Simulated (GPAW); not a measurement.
Planning a run of GPAW 26.7.0 on RbCl (Fm-3m). The input:

```python
import json
import numpy as np
from gpaw.mpi import world
from gpaw.response.g0w0 import G0W0

gw = G0W0('full.gpw',
    filename='gw',
    kpts=[0],
    bands=(6, 10),
    ecut=175,
    nbands=374,
    integrate_gamma='WS',
    ppa=True)
gw.calculate()
res = {mode: {k: v for k, v in r.items() if k != 'sigma_eskwn'}
       for mode, r in gw.all_results.items()}

if world.rank == 0:
    with open('result.json', 'w') as f:
        json.dump(res, f, default=lambda x: x.tolist())
```

```sh
mpirun -n 8 gpaw python run.py
```

The stored states that it reads are on a 4×4×4 mesh. It takes space group Fm-3m (No. 225, cubic). The conventional cell has a = 6.579 Å, b = 6.579 Å, c = 6.579 Å, α = 90.00°, β = 90.00°, γ = 90.00°. Nearest to Rb lie 6 Cl at 3.29 Å. Cl has 6 Rb at 3.29 Å nearest. Farther neighbours and most contacts between anions are not listed.

**Question.** Estimate wall time and host memory on 8 MPI ranks of Intel Xeon 6975P-C (Granite Rapids), shared host.

It took 2 min; on shared hardware allow 59 s to 3.9 min. Peak host memory was 2.7 GiB.

The screening grows as filled bands × empty bands × pairs of k points, times the square of the screening basis for the matrix.

[Paths, hosts, dates, memory and timing lines, banners, echoed tables and standing remarks are left out of the program output.]

[Logs are printed without paths, hosts, clocks, repeated set-up lines and the standing remarks that a program may print on its own settings, such as how far it seeks lower states.]

[Runs of the session that timed out or met a known fault of the program may be left out.]

[Hosts, paths, dates, database ids (printed as entryN), source tags and the programs' standing remarks are cut or masked in the printed files.]
